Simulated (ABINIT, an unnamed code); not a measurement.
**BP (F-43m): response to strain, field and displacements**

How stiff is BP (F-43m), and how do its ions respond?

Calculated with ABINIT 10.8.3; DFT PBE, scalar-relativistic, plane waves, SPMS norm-conserving pseudopotentials.

**Measured values to reproduce.**

For BP, zinc blende (metal-flux-grown single crystal, 100 K), “Thermal expansion coefficients of high thermal conducting BAs and BP materials” (2019, arxiv:1906.04101) gives, by single-crystal XRD (Mo K-alpha): lattice constant a (cubic a at 100 K) 4.5383 ± 0.0008 Å.

For BP, zinc blende (synthetic BP; powder or crystal not specified, 300 K), “Boron phosphide under pressure: in situ study by Raman scattering and X-ray diffraction” (2015, arxiv:1505.05714) gives, by Raman scattering, 514.5 nm, backscattering: Raman mode (TO at Gamma (T2), ambient spectrum) 794 cm⁻¹ [very weak band; the pressure fit in the same paper quotes about 797 cm-1].

## 1. Set-up

The structure is cubic, space group F-43m (No. 216). Conventional cell: a = 4.538 Å, b = 4.538 Å, c = 4.538 Å, α = 90.00°, β = 90.00°, γ = 90.00°. Nearest to B lie 4 P at 1.97 Å. P has 4 B at 1.97 Å nearest. Farther neighbours are not listed.

## 2. A first look

A first run with smearing and empty bands tells whether the crystal has a gap, which decides between fixed occupations and smearing later on.

probe.abi

```
# ground state
tolvrs 1.0d-08
prtden 1
prtwf 1

# basis, mesh and filling
ecut 38.0
ecutsm 3.0
ngkpt 6 6 6
nshiftk 1
shiftk 0.0 0.0 0.0
istwfk *1
occopt 7
tsmear 0.005
nband 9
nstep 100
diemac 9.0
prtebands 0
prtgsr 0
useylm 1

# cell and atoms
acell 3*1.0 Angstrom
rprim 
    0.0 2.269 2.269
    2.269 0.0 2.269
    2.269 2.269 0.0
ntypat 2
znucl 5 15
natom 2
typat 1 2
xred 
    0.0 0.0 0.0
    0.25 0.25 0.25
pp_dirpath "./pseudo"
pseudos "B.psp8, P.psp8"
```

The run is started by

```console
OMP_NUM_THREADS=1 mpirun -n 2 abinit probe.abi > probe.log
```

Numbers of over 12 decimals in the logs are rounded to 6 here.

probe.abo, the main output file:

```text
[banners, grids, parts of the stress and lines that vanish by symmetry left out]
- input  file    -> probe.abi
- output file    -> probe.abo
- root for input  files -> probei
[...]
Symmetries : space group F-4 3 m (#216); Bravais cF (face-center cubic)
[...]
mpw =        1807          nfft =       46656          nkpt =          16
[...]
== DATASET  1 ==================================================================
[...]
cutoff_energies: {ecut:  38.0, pawecutdg:  -1.0, }
[...]
Exchange-correlation functional for the present dataset will be:
  GGA: Perdew-Burke-Ernzerhof functional - ixc=11
[...]
ETOT  1  -9.851476    -9.851E+00 1.033E-01 1.293E+02
 ETOT  2  -9.875867    -2.439E-02 1.574E-02 3.328E+01
 ETOT  3  -9.881593    -5.726E-03 8.480E-03 1.682E-01
 ETOT  4  -9.881623    -2.978E-05 2.140E-03 1.925E-03
 ETOT  5  -9.881623    -1.134E-07 2.435E-03 6.744E-05
 ETOT  6  -9.881623    -3.818E-09 6.081E-04 5.447E-07
 ETOT  7  -9.881623    -4.115E-11 6.228E-04 7.462E-09
 At SCF step    7       vres2   =  7.46E-09 < tolvrs=  1.00E-08 =>converged.
[...]
sigma(1 1)= -3.58181612E-05  sigma(3 2)=  0.00000000E+00
  sigma(2 2)= -3.58181612E-05  sigma(3 1)=  0.00000000E+00
  sigma(3 3)= -3.58181612E-05  sigma(2 1)=  0.00000000E+00
[...]
convergence: {deltae: -4.115E-11, res2:  7.462E-09, residm:  6.228E-04, diffor: null, }
etotal    :  -9.88162322E+00
[...]
sigma(1 1)= -3.58181612E-05  sigma(3 2)=  0.00000000E+00
  sigma(2 2)= -3.58181612E-05  sigma(3 1)=  0.00000000E+00
  sigma(3 3)= -3.58181612E-05  sigma(2 1)=  0.00000000E+00
[...]
- sigma(1 1)= -1.05380668E+00  sigma(3 2)=  0.00000000E+00
- sigma(2 2)= -1.05380668E+00  sigma(3 1)=  0.00000000E+00
- sigma(3 3)= -1.05380668E+00  sigma(2 1)=  0.00000000E+00
[...]
fcart     -0.0000000000E+00 -0.0000000000E+00 -0.0000000000E+00
           strten     -3.5818161175E-05 -3.5818161175E-05 -3.5818161175E-05
================================================================================

[key lines of the parts left out:]
pressure_GPa:   1.0538E+00
```

Elapsed: 6.7 s, on 2 MPI ranks of AMD EPYC 7B13 (Zen 3), shared host; 11 s of CPU time.

This step gave:

```yaml
volume_per_atom: 11.68 Å³
pressure: 1.054 GPa
gap_on_the_k_mesh: 1.344 eV
```

A gap of 1.3 eV opens on this mesh, so the crystal is taken as an insulator.

## 3. Relaxation

The harmonic expansion needs vanishing forces, and a free crystal bears no stress, so cell and atoms are brought to rest. Stress is more sensitive to the basis than forces are: the last 3 Ha under the cutoff are smoothed with ecutsm.

relax.abi

```
# relaxation
ionmov 2
optcell 2
dilatmx 1.08
ntime 40
tolmxf 1.0d-05
tolvrs 1.0d-14
prtwf 0
prtden 0
chksymtnons 0

# basis, mesh and filling
ecut 38.0
ecutsm 3.0
ngkpt 8 8 8
nshiftk 1
shiftk 0.0 0.0 0.0
istwfk *1
occopt 1
nband 4
nstep 100
diemac 9.0
prtebands 0
prtgsr 0
useylm 1

# cell and atoms
acell 3*1.0 Angstrom
rprim 
    0.0 2.269 2.269
    2.269 0.0 2.269
    2.269 2.269 0.0
ntypat 2
znucl 5 15
natom 2
typat 1 2
xred 
    0.0 0.0 0.0
    0.25 0.25 0.25
pp_dirpath "./pseudo"
pseudos "B.psp8, P.psp8"
```

The run is started by

```console
OMP_NUM_THREADS=1 mpirun -n 2 abinit relax.abi > relax.log
```

relax.abo, the main output file:

```text
[banners, grids, parts of the stress and lines that vanish by symmetry left out]
- input  file    -> relax.abi
- output file    -> relax.abo
- root for input  files -> relaxi
[...]
Symmetries : space group F-4 3 m (#216); Bravais cF (face-center cubic)
[...]
mpw =        2252          nfft =       64000          nkpt =          29
[...]
== DATASET  1 ==================================================================
[...]
cutoff_energies: {ecut:  38.0, pawecutdg:  -1.0, }
[...]
Exchange-correlation functional for the present dataset will be:
  GGA: Perdew-Burke-Ernzerhof functional - ixc=11
[...]
ETOT  1  -9.843714    -9.844E+00 1.878E-01 1.381E+02
 ETOT  2  -9.880000    -3.629E-02 3.743E-04 1.756E+01
 ETOT  3  -9.882100    -2.100E-03 2.501E-04 6.609E-01
 ETOT  4  -9.882179    -7.865E-05 3.532E-06 2.209E-03
 ETOT  5  -9.882179    -3.235E-07 1.834E-07 8.557E-05
[...]
At SCF step   11       vres2   =  9.99E-15 < tolvrs=  1.00E-14 =>converged.
[...]
sigma(1 1)= -3.20289946E-05  sigma(3 2)=  0.00000000E+00
  sigma(2 2)= -3.20289946E-05  sigma(3 1)=  0.00000000E+00
  sigma(3 3)= -3.20289946E-05  sigma(2 1)=  0.00000000E+00
[...]
convergence: {deltae: -6.217E-14, res2:  9.993E-15, residm:  2.067E-15, diffor: null, }
etotal    :  -9.88217946E+00
[...]
ETOT  1  -9.882187    -9.882E+00 5.343E-09 3.359E-02
[...]
At SCF step    9       vres2   =  8.58E-15 < tolvrs=  1.00E-14 =>converged.
[...]
sigma(1 1)= -1.59805729E-05  sigma(3 2)=  0.00000000E+00
  sigma(2 2)= -1.59805729E-05  sigma(3 1)=  0.00000000E+00
  sigma(3 3)= -1.59805729E-05  sigma(2 1)=  0.00000000E+00
[...]
convergence: {deltae:  1.812E-13, res2:  8.578E-15, residm:  2.356E-16, diffor: null, }
etotal    :  -9.88219037E+00
[...]
ETOT  1  -9.882191    -9.882E+00 5.367E-09 3.359E-02
[...]
ETOT  9  -9.882194    -1.741E-13 1.222E-16 1.592E-14
 ETOT 10  -9.882194     1.599E-13 6.219E-18 1.543E-15
 At SCF step   10       vres2   =  1.54E-15 < tolvrs=  1.00E-14 =>converged.
[...]
sigma(1 1)= -9.72651113E-08  sigma(3 2)=  0.00000000E+00
  sigma(2 2)= -9.72651113E-08  sigma(3 1)=  0.00000000E+00
  sigma(3 3)= -9.72651113E-08  sigma(2 1)=  0.00000000E+00
[...]
convergence: {deltae:  1.599E-13, res2:  1.543E-15, residm:  6.219E-18, diffor: null, }
etotal    :  -9.88219403E+00
[...]
At Broyd/MD step   3, gradients are converged :
[...]
sigma(1 1)= -9.72651113E-08  sigma(3 2)=  0.00000000E+00
  sigma(2 2)= -9.72651113E-08  sigma(3 1)=  0.00000000E+00
  sigma(3 3)= -9.72651113E-08  sigma(2 1)=  0.00000000E+00
[...]
- sigma(1 1)= -2.86163837E-03  sigma(3 2)=  0.00000000E+00
- sigma(2 2)= -2.86163837E-03  sigma(3 1)=  0.00000000E+00
- sigma(3 3)= -2.86163837E-03  sigma(2 1)=  0.00000000E+00
[...]
fcart     -0.0000000000E+00 -0.0000000000E+00 -0.0000000000E+00
           strten     -9.7265111307E-08 -9.7265111306E-08 -9.7265111305E-08
================================================================================

[key lines of the parts left out:]
pressure_GPa:   2.8616E-03
Total energy (etotal) [Ha]= -9.88219403270846E+00
```

Wall time 14 s (2 MPI ranks); 27 s of CPU time.

The steps of the relaxation:

```csv
step,energy less that of the first step (eV),largest force (eV/Å),volume (Å³)
1,0.0000,0.0000,23.36
2,-0.0003,0.0000,23.43
3,-0.0004,0.0000,23.50
```

```csv
"conventional cell, symmetrised",before,after,change
a (Å),4.538,4.547,+0.2 %
b (Å),4.538,4.547,+0.2 %
c (Å),4.538,4.547,+0.2 %
volume (Å³/atom),11.68,11.75,+0.6 %
```

The relaxed structure:

```cif
data_structure
_symmetry_space_group_name_H-M 'P 1'
_symmetry_Int_Tables_number 1
_cell_length_a 3.2150
_cell_length_b 3.2150
_cell_length_c 3.2150
_cell_angle_alpha 60.000
_cell_angle_beta 60.000
_cell_angle_gamma 60.000
_cell_volume 23.50
loop_
_atom_site_label
_atom_site_type_symbol
_atom_site_fract_x
_atom_site_fract_y
_atom_site_fract_z
_atom_site_occupancy
B1 B 0.00000 0.00000 0.00000 1
P2 P 0.25000 0.25000 0.25000 1
```

This step gave:

* volume per atom: 11.75 Å³
* pressure: 0.002862 GPa

The volume changes by +0.6 % in this run and stands +0.6 % from the first cell.

## 4. Ground state

First-order wavefunctions inherit every error of the ground state, hence the very tight tolvrs. ecutsm smooths the kinetic energy at the cutoff, which the strain response needs since the basis changes with the cell.

gs.abi

```
# ground state
tolvrs 1.0d-16
prtden 1
prtwf 1

# basis, mesh and filling
ecut 38.0
ecutsm 3.0
ngkpt 8 8 8
nshiftk 1
shiftk 0.0 0.0 0.0
istwfk *1
occopt 1
nband 4
nstep 100
diemac 9.0
prtebands 0
prtgsr 0
useylm 1

# cell and atoms
acell 3*1.0 Angstrom
rprim 
    0.0 2.273363749 2.273363749
    2.273363749 0.0 2.273363749
    2.273363749 2.273363749 0.0
ntypat 2
znucl 5 15
natom 2
typat 1 2
xred 
    0.0 0.0 0.0
    0.25 0.25 0.25
pp_dirpath "./pseudo"
pseudos "B.psp8, P.psp8"
```

The run is started by

```console
OMP_NUM_THREADS=1 mpirun -n 2 abinit gs.abi > gs.log
```

gs.abo, the main output file:

```text
[banners, grids, parts of the stress and lines that vanish by symmetry left out]
- input  file    -> gs.abi
- output file    -> gs.abo
- root for input  files -> gsi
[...]
Symmetries : space group F-4 3 m (#216); Bravais cF (face-center cubic)
[...]
mpw =        1807          nfft =       46656          nkpt =          29
[...]
== DATASET  1 ==================================================================
[...]
cutoff_energies: {ecut:  38.0, pawecutdg:  -1.0, }
[...]
Exchange-correlation functional for the present dataset will be:
  GGA: Perdew-Burke-Ernzerhof functional - ixc=11
[...]
ETOT  1  -9.857175    -9.857E+00 1.856E-01 9.577E+01
 ETOT  2  -9.880577    -2.340E-02 2.052E-04 9.354E+00
 ETOT  3  -9.882106    -1.530E-03 1.620E-04 5.413E-01
 ETOT  4  -9.882194    -8.713E-05 3.627E-06 2.477E-03
 ETOT  5  -9.882194    -4.087E-07 3.919E-07 1.359E-04
[...]
ETOT 12  -9.882194    -4.619E-14 1.076E-17 1.266E-16
 ETOT 13  -9.882194    -2.007E-13 2.920E-18 5.510E-19
 At SCF step   13       vres2   =  5.51E-19 < tolvrs=  1.00E-16 =>converged.
[...]
sigma(1 1)= -9.72482454E-08  sigma(3 2)=  0.00000000E+00
  sigma(2 2)= -9.72482454E-08  sigma(3 1)=  0.00000000E+00
  sigma(3 3)= -9.72482454E-08  sigma(2 1)=  0.00000000E+00
[...]
convergence: {deltae: -2.007E-13, res2:  5.510E-19, residm:  2.920E-18, diffor: null, }
etotal    :  -9.88219403E+00
[...]
sigma(1 1)= -9.72482454E-08  sigma(3 2)=  0.00000000E+00
  sigma(2 2)= -9.72482454E-08  sigma(3 1)=  0.00000000E+00
  sigma(3 3)= -9.72482454E-08  sigma(2 1)=  0.00000000E+00
[...]
- sigma(1 1)= -2.86114216E-03  sigma(3 2)=  0.00000000E+00
- sigma(2 2)= -2.86114216E-03  sigma(3 1)=  0.00000000E+00
- sigma(3 3)= -2.86114216E-03  sigma(2 1)=  0.00000000E+00
[...]
fcart     -2.4483379956E-31 -2.4483379956E-31  7.3450139867E-31
           strten     -9.7248245361E-08 -9.7248245360E-08 -9.7248245360E-08
================================================================================

[key lines of the parts left out:]
pressure_GPa:   2.8611E-03
```

Wall time 6.3 s (2 MPI ranks); 12 s of CPU time.

This step gave:

```
pressure : 0.002861 GPa
```

The cell stands at 0.0029 GPa, close enough for phonons.

## 5. The gap at rest

Empty bands on the ground state's density check that the gap assumed so far is there in this cell.

gap.abi

```
# empty bands on the ground state's density
iscf -2
getden_filepath "gso_DEN"
tolwfr 1.0d-12
nbdbuf 2
prtwf 0

# basis, mesh and filling
ecut 38.0
ecutsm 3.0
ngkpt 8 8 8
nshiftk 1
shiftk 0.0 0.0 0.0
istwfk *1
occopt 1
nband 8
nstep 100
diemac 9.0
prtebands 0
prtgsr 0
useylm 1

# cell and atoms
acell 3*1.0 Angstrom
rprim 
    0.0 2.273363749 2.273363749
    2.273363749 0.0 2.273363749
    2.273363749 2.273363749 0.0
ntypat 2
znucl 5 15
natom 2
typat 1 2
xred 
    0.0 0.0 0.0
    0.25 0.25 0.25
pp_dirpath "./pseudo"
pseudos "B.psp8, P.psp8"
```

The run is started by

```console
OMP_NUM_THREADS=1 mpirun -n 2 abinit gap.abi > gap.log
```

gap.abo, the main output file:

```text
[banners, grids, parts of the stress and lines that vanish by symmetry left out]
- input  file    -> gap.abi
- output file    -> gap.abo
- root for input  files -> gapi
[...]
Symmetries : space group F-4 3 m (#216); Bravais cF (face-center cubic)
[...]
mpw =        1807          nfft =       46656          nkpt =          29
[...]
== DATASET  1 ==================================================================
[...]
cutoff_energies: {ecut:  38.0, pawecutdg:  -1.0, }
[...]
Exchange-correlation functional for the present dataset will be:
  GGA: Perdew-Burke-Ernzerhof functional - ixc=11
[...]
-outvars: echo values of variables after computation
            acell      1.8897261259E+00  1.8897261259E+00  1.8897261259E+00 Bohr
================================================================================
```

Wall time 5.7 s (2 MPI ranks).

Numbers from this step:

- gap on the k-mesh: 1.287 eV

In this cell the gap on the mesh is 1.3 eV, indirect (smallest direct 3.4 eV), so fixed occupations hold.

(Part 1 of 3 ends here.)

[Host names and launcher messages were left out of these logs when they were recorded.]

[Logs are printed without paths, hosts, clocks, repeated set-up lines and the standing remarks that a program may print on its own settings, such as how far it seeks lower states.]

[Hosts, paths, dates, database ids (printed as entryN), source tags and the programs' standing remarks are cut or masked in the printed files.]
